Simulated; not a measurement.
# Charge state −1 of Hf_Sr in SrO (Fm-3m), part 2 of 2

Aim: the structure, spin and electronic states of Hf_Sr in SrO (Fm-3m) with charge −1. The model is a cell of 54 host atoms with 1 Sr taken out and 1 Hf put in.

Plane-wave PAW DFT, r2SCAN; relaxation and single points of a defect supercell at fixed charge in a uniform background.

So far: The structure; Relaxing the atoms, r2SCAN.

### Step 3. Single point on the relaxed structure

Level of this step: plane-wave PAW DFT, r2SCAN; single point of a charged defect supercell on the structure relaxed with r2SCAN; PAW set soft_1.

The relaxed structure is kept and the sampling changed to a 2×2×2 shifted mesh. This run also reports how far each state near the gap is spread, and the spin density at the nuclei.

The sampling is now a 2×2×2 shifted mesh.

Input file qm1_M1.point/input.yaml:

```yaml
crystal:
  checkpoint: "../qm1_M1.relax.run"
  host: checkpoint
total_charge: -1
basis:
  ecutwfc: 500
  xc_grid: 2
hamiltonian:
  xc: r2scan
  pseudopotentials: { kind: paw, paw: { folder: soft_1 } }
kpoints:
  mp_grid: { grid: [2, 2, 2], shift: [0.5, 0.5, 0.5] }
magnetization:
  spin_polarized: true
  initial_magnetization: 1
  spin_locking: { lock_magnetization: hard }
scf:
  occupations: { method: fermi_dirac, width: 0.01 }
  max_iter: 100
output:
  forces: true
  eigenvalues: true
  charged_corrections:
    epsilon: 3.86
    static_epsilon: 21.43
    defect_position: [0.5, 0.5, 0.5]
  eigenstates: { localisation: true }
  populations: true
  efg: {}
checkpoint:
  read: "../qm1_M1.relax.run"
  write: "../qm1_M1.point.run"
  compress: false
  write_wavefunctions: false
  write_every: 100000
```

Launch:

```sh
$ dft run input.yaml --threads 4 --pin off --max-ram 15073MiB --backend cpu --events-out ev --progress --plain --runs-dir out
```

Numbers of over 12 decimals in the logs are rounded to 6 here.

The log of the run:

```text
[...]
crystal.checkpoint: the structure is that of <dir>, a `relax` run, at its step 11: its result, under r2scan at a charge of -1 e; 54 atoms read, 0 with a starting moment; crystal.structure_sha256 for this input is
Sr, Hf: output.efg is read without spin–orbit coupling, which moves field gradients at and beside such atoms by some per cent and up to a factor of two; PAW files take it under magnetization.noncollinear and magnetization.spin_orbit
[...]
Crystal: 54 atoms, lattice volume = 927.516 Å³
Basis set: ecut = 500 eV, 23505 PW (Γ), exchange–correlation on 160×160×160 points (8 copies of the dense FFT grid, shifted against one another)
Bands: 279, of which v1, the nominal top of the filled ones, is band 225 counted from 1 (224 counted from 0)
Symmetry: 1 space group operations
[...]
k-points: 4 of 8 (time reversal used)
[...]
Stability of the state it starts from, as read at its close in the collinear treatment: not read, because the mixer in use, unlike msr1, does not test its closes by its own steps (another_mixer); its run was given moments
Starting moments: Σ|m| = 1 μB on 54 of 54 sites; this step starts from the density that it was given
[...]
SCF iter   1: F=—  HF=-123595.818804 eV  |F-HF|=—  |Δ(HF+E_count)|=         —  Δρ=8.80e-4 (↑8.80e-4 ↓8.12e-4)  dr2=3.74e-2  dr2_τ=1.73e-4  dr2_m=1.73e-3  M=1.000 μB ∫|m|=1.088 μB  β_m=1.20  ethr=8.33e-6  ⟨swp⟩=13.6  Hψ=19980  notcnv=0  defer=29
[...]
spin=Collinear: Kerker preconditioning applied to the charge; magnetization (m = ρ↑ − ρ↓) channel mixes plain (no charge-response kernel on spin).
SCF iter   2: F=—  HF=-123595.827235 eV  |F-HF|=—  |Δ(HF+E_count)|=   8.43e-3  Δρ=6.14e-4 (↑5.74e-4 ↓6.14e-4)  dr2=2.76e-2  dr2_τ=4.41e-5  dr2_m=1.00e-4  M=1.000 μB ∫|m|=1.064 μB  β_m=1.20  ethr=8.33e-6  ⟨swp⟩=3.0  Hψ=4129  notcnv=0  defer=382  κ⁻¹=1.0e0(r=1)
[...]
SCF iter  16: F=-123595.826707 eV  HF=-123595.826707 eV  |F-HF|=5.84e-9  |Δ(HF+E_count)|=   9.15e-9  Δρ=9.72e-7 (↑9.50e-7 ↓9.72e-7)  dr2=3.26e-8  dr2_τ=3.40e-10  dr2_m=2.65e-10  M=1.000 μB ∫|m|=1.052 μB  ethr=1.28e-11  ⟨swp⟩=3.0  Hψ=5861  notcnv=0
SCF 1 converged in 16 iterations: F = -123595.826707 eV  dr2 = 3.26e-8
[...]
this state was not tested for a lower state beside it, because the mixer in use, unlike msr1, does not test its closes by its own steps (another_mixer; see scf.mixing.algorithm and scf.lower_state_search)
SCF converged after 16 iterations
Magnetization: 1.0000 μB (225.0000 up, 224.0000 down)
Absolute magnetization: 1.0526 μB (∫|ρ↑−ρ↓|, with the PAW one-centre terms)
[...]
Per-site moments (μB) at R_I (Å): [(0.00568698, 1.059798), (-0.00110378, 1.053274), (0.00561626, 1.062314), [... 51 left out ...]
Free energy (F): -123595.826707 eV
[...]
Internal energy: -123595.817876 eV  (E = F + TS)
E sigma→0 (E₀):  -123595.822291 eV
Entropy (-TS):   -0.008831 eV (-0.164 meV/atom)
Fermi energy:    11.963866 (↑ 12.123693, ↓ 11.793463) eV
[...]
--- Forces (eV/Å), atoms counted from 1 ---
  atom   1  Sr    -0.01846948    -0.02397157    -0.01907079
  atom   2  O     -0.00032103     0.00001911     0.00001897
  [... 18 atoms left out ...]
  atom  21  Sr    -0.00365855    -0.17362711     0.00567915
  [... 1 atom left out ...]
  atom  23  Sr     0.04826478     0.02070768    -0.03216850
  [... 3 atoms left out ...]
  atom  27  Hf     0.00182386     0.00002460    -0.00010713
  [... 2 atoms left out ...]
  atom  30  O     -0.00093637     0.04222609     0.07271426
  [... 3 atoms left out ...]
  atom  34  O      0.03999210     0.03024970     0.03677785
  [... 1 atom left out ...]
  atom  36  O     -0.07152454    -0.04278188     0.00030335
  [... 2 atoms left out ...]
  atom  39  Sr    -0.03360506     0.02053380     0.04692021
  [... 6 atoms left out ...]
  atom  46  O      0.07118886     0.03948937     0.00228738
  [... 1 atom left out ...]
  atom  48  O     -0.03853471    -0.03014599    -0.03974765
  [... 3 atoms left out ...]
  atom  52  O     -0.00311378    -0.03874465    -0.07237267
  [... 2 atoms left out ...]
  max |Σ_I F_I| component: 3.69e-3 eV/Å
--- PAW observables at the nuclei: V_zz in 10²¹ V/m², potentials from the cell's mean, atoms counted from 1 ---
  [... 40 lines on atoms farther from the defect left out ...]
  atom  21  Sr V_zz =    +4.802448   η = 0.1456   by run symmetry: allowed
            electrostatic potential = -5511.324628 V   contact ρ = 414135.455380 e/Å³   contact ρ_s (e/Å³): all electrons +0.301892, valence +0.290534
  [... 2 lines on atoms farther from the defect left out ...]
  atom  23  Sr V_zz =    +4.876689   η = 0.0355   by run symmetry: allowed
[...]
atom  27  Hf V_zz =    -1.322892   η = 0.0635   by run symmetry: allowed
[...]
atom  30  O  V_zz =    +2.081290   η = 0.0425   by run symmetry: allowed
[...]
atom  34  O  V_zz =    +2.024276   η = 0.0172   by run symmetry: allowed
[...]
atom  36  O  V_zz =    +2.079142   η = 0.0419   by run symmetry: allowed
[...]
atom  39  Sr V_zz =    +4.885747   η = 0.0204   by run symmetry: allowed
[...]
atom  46  O  V_zz =    +2.080158   η = 0.0439   by run symmetry: allowed
[...]
atom  48  O  V_zz =    +2.026468   η = 0.0170   by run symmetry: allowed
[...]
atom  52  O  V_zz =    +2.079685   η = 0.0445   by run symmetry: allowed
[...]
--- Charged-cell corrections in eV (Makov–Payne, q = -1.000 e, ε = 3.860 of the electrons, 21.430 with the ions) ---
[...]
E_corr1          = +0.552417  (monopole, q²α_M/2εL)
  F Makov-Payne    = n/a  (the rows are of the electrons' constant alone; dft place-levels tells what screens the charge)
[...]
--- Band table (eV; the first three rows and the last of 8) ---
[...]
[... further k-points left out ...]
--- Löwdin populations: 54 sites ---
  site symbol       q [e]    m [muB]
     0     Sr      8.3332     0.0035
     1      O      7.3585    -0.0016
  [... 18 atoms left out ...]
    20     Sr      8.3314     0.0075
  [... 1 atom left out ...]
    22     Sr      8.3314     0.0091
  [... 3 atoms left out ...]
    26     Hf     24.8182     0.0469
  [... 2 atoms left out ...]
    29      O      7.1577     0.0012
  [... 3 atoms left out ...]
    33      O      7.1555     0.0014
  [... 1 atom left out ...]
    35      O      7.1577     0.0012
  [... 2 atoms left out ...]
    38     Sr      8.3311     0.0090
  [... 6 atoms left out ...]
    45      O      7.1576     0.0012
  [... 1 atom left out ...]
    47      O      7.1555     0.0014
  [... 3 atoms left out ...]
    51      O      7.1577     0.0012
  [... 2 atoms left out ...]
  spilling = 0.021849 (of n_electrons = 449.000000)
```

Wall time 3.8 min (4 threads of Intel Xeon 6975P-C (Granite Rapids), shared host); peak memory 6.8 GiB.

Reading the cycles: dr2 is the Hartree energy of the density residual (eV), the measure of convergence; HF is the Harris–Foulkes estimate of the energy, which meets the free energy F at convergence.

Under r2SCAN at a 2×2×2 shifted mesh the largest force component on this structure is 0.17 eV/Å, so it isn't at rest in these settings.

From eigenstates.tsv, first k-point; energies on the run's zero. The participation number counts the atoms that a state is spread over, of 54; bands count from 0.

```tsv
spin	band	energy (eV)	occupation	participation	largest share on	share
down	218	7.477	1.00	17.3	O54	0.10
down	219	7.481	1.00	14.7	O28	0.15
down	220	7.492	1.00	13.3	O28	0.14
down	221	7.566	1.00	18.3	O54	0.09
down	222	7.569	1.00	17.8	O54	0.09
down	223	11.783	0.74	44.9	Sr5	0.04
down	224	11.804	0.26	45.0	Sr13	0.04
down	225	11.899	0.00	45.0	Sr5	0.04
down	226	12.172	0.00	50.1	Sr41	0.03
down	227	12.319	0.00	48.0	Sr7	0.03
down	228	12.359	0.00	46.3	Sr25	0.03
up	221	7.565	1.00	18.3	O54	0.09
up	222	7.568	1.00	17.8	O54	0.09
up	223	11.726	1.00	44.6	Sr5	0.04
up	224	11.745	1.00	44.5	Sr13	0.04
up	225	11.842	1.00	44.0	Sr5	0.04
up	226	12.108	0.82	49.8	Sr41	0.03
up	227	12.286	0.00	47.7	Sr47	0.03
up	228	12.312	0.00	46.0	Sr25	0.03
up	229	12.320	0.00	46.7	Sr21	0.03
up	230	12.694	0.00	46.0	Hf27	0.06
up	231	12.710	0.00	46.2	Hf27	0.05
```

Löwdin populations of the atoms near the centre, and their excess over far atoms of the same element, which can also hold differences between inequivalent host sites (the log counts sites from 0):

```tsv
atom	distance from the centre (Å)	electrons	excess
Hf27	0.01	24.818	-
O48	2.17	7.155	-0.214
O34	2.18	7.155	-0.214
O46	2.18	7.158	-0.212
O30	2.18	7.158	-0.212
O52	2.19	7.158	-0.212
O36	2.19	7.158	-0.212
Sr39	3.63	8.331	-0.002
```

The atoms' spheres hold 0.25 of the 1 μB, none over 0.02 μB.

Contact couplings A = (2/3) μ0 ge μB gN μN ρs / (2S h), for each element's most abundant magnetic isotope:

```tsv
atom	isotope	distance from the centre (Å)	contact spin density (e/Å³)	A (MHz)
Hf27	177Hf	0.01	1.18	31.8
Sr41	87Sr	5.18	0.415	-11.9
Sr13	87Sr	5.19	0.414	-11.9
Sr37	87Sr	5.18	0.403	-11.6
Sr17	87Sr	5.19	0.402	-11.6
Sr5	87Sr	5.18	0.402	-11.6
Sr49	87Sr	5.19	0.402	-11.6
O2	17O	7.74	0.111	-10.0
Sr23	87Sr	3.63	0.332	-9.6
Sr15	87Sr	3.64	0.332	-9.5
```

From the caveats of place-levels on the r2SCAN run of this state at a 2×2×2 shifted mesh, each cut to its opening words:

- charge −1 (1 μB): how wide its charge is, is not read beside other atoms or cores, and a band state would take no correction
- charge −1 (1 μB): a band-filling correction moves a carrier to the host's band edge, which changes its energy by -0.642 eV
- charge −1 (1 μB): its alignment with the host at atomic sites is doubtful: the cell is too small to show whether the defect's potential has decayed: take a larger one
- charge −1 (1 μB): the host's ions (past the first shell or, of a walk that freed a part, those that it held) aren't shown at rest: they stand up to 0.030 Å off their sites, 0.24 [...]
- charge −1 (1 μB): its moments are held at its close (magnetization.spin_locking), by a field of 0.165 eV a Bohr magneton, and its energy and levels are of the state that this [...]
- charge −1 (1 μB): flagged: stability check not made

### Step 4. Results

```yaml
charge: −1
total_moment: 1.00 μB, locked in the input
energy_gained_in_the_first_finished_relaxation_of_this_state_as_set_up: 1.89 eV, from the randomly displaced start
largest_displacement_from_the_ideal_sites: 0.41 Å
neighbours_of_hf27: O 2.18, O 2.18, O 2.18, O 2.18, O 2.18, O 2.18 Å
move_of_hf27_off_its_site: 0.00 Å
states_at_the_filling_edge: filled in part
```

At charge −1 the cell relaxes by 1.89 eV from its start (a figure that depends in part on that start) in its first finished relaxation; after the last one (r2SCAN) atoms stand up to 0.41 Å from the ideal sites. place-levels (r2SCAN) holds charge −1 at 1 μB, and puts (0/−1) at 3.80 eV (with band filling) (no change of the lowest state) above the valence top, with a gap of 3.80 eV. The energy fell by 1.885 eV from the randomly displaced start; against the sites as typed, O48 ends farthest off, by 0.41 Å, once the mean shift is taken out. Against a neutral run at the same places, place-levels reads the difference in charge as wide (3.58 Å where it is widest against the cell, wide from 1.55 Å); the carrier so read can be that of either run. Under r2SCAN at a 2×2×2 shifted mesh, some levels at the filling edge are filled in part, under a smearing of 0.01 eV. Under r2SCAN at a 2×2×2 shifted mesh, the place-levels run that reads this state adds a band-filling term of -0.64 eV, which it does where it finds carriers beyond a band edge of the host. Under r2SCAN the spin or a carrier reads as spread out; as far as it is, those hyperfine couplings shrink as the cell grows and aren't those of a centre alone. What this leaves open: r2SCAN makes the gap too small and tends to spread out bound carriers; spin–orbit coupling, which can matter with heavy atoms, is left out; force components of up to 0.17 eV/Å remain in a run at the final settings.

[Logs are printed without paths, hosts, clocks, repeated set-up lines and the standing remarks that a program may print on its own settings, such as how far it seeks lower states.]

[Hosts, paths, dates, database ids (printed as entryN), source tags and the programs' standing remarks are cut or masked in the printed files.]

[A defect's name tells the site on which it was built; relaxed atoms can leave that site.]

[For some hosts the program warned that the k-mesh of the response run may be too coarse for force constants and the static dielectric constant; such warnings are not shown here.]
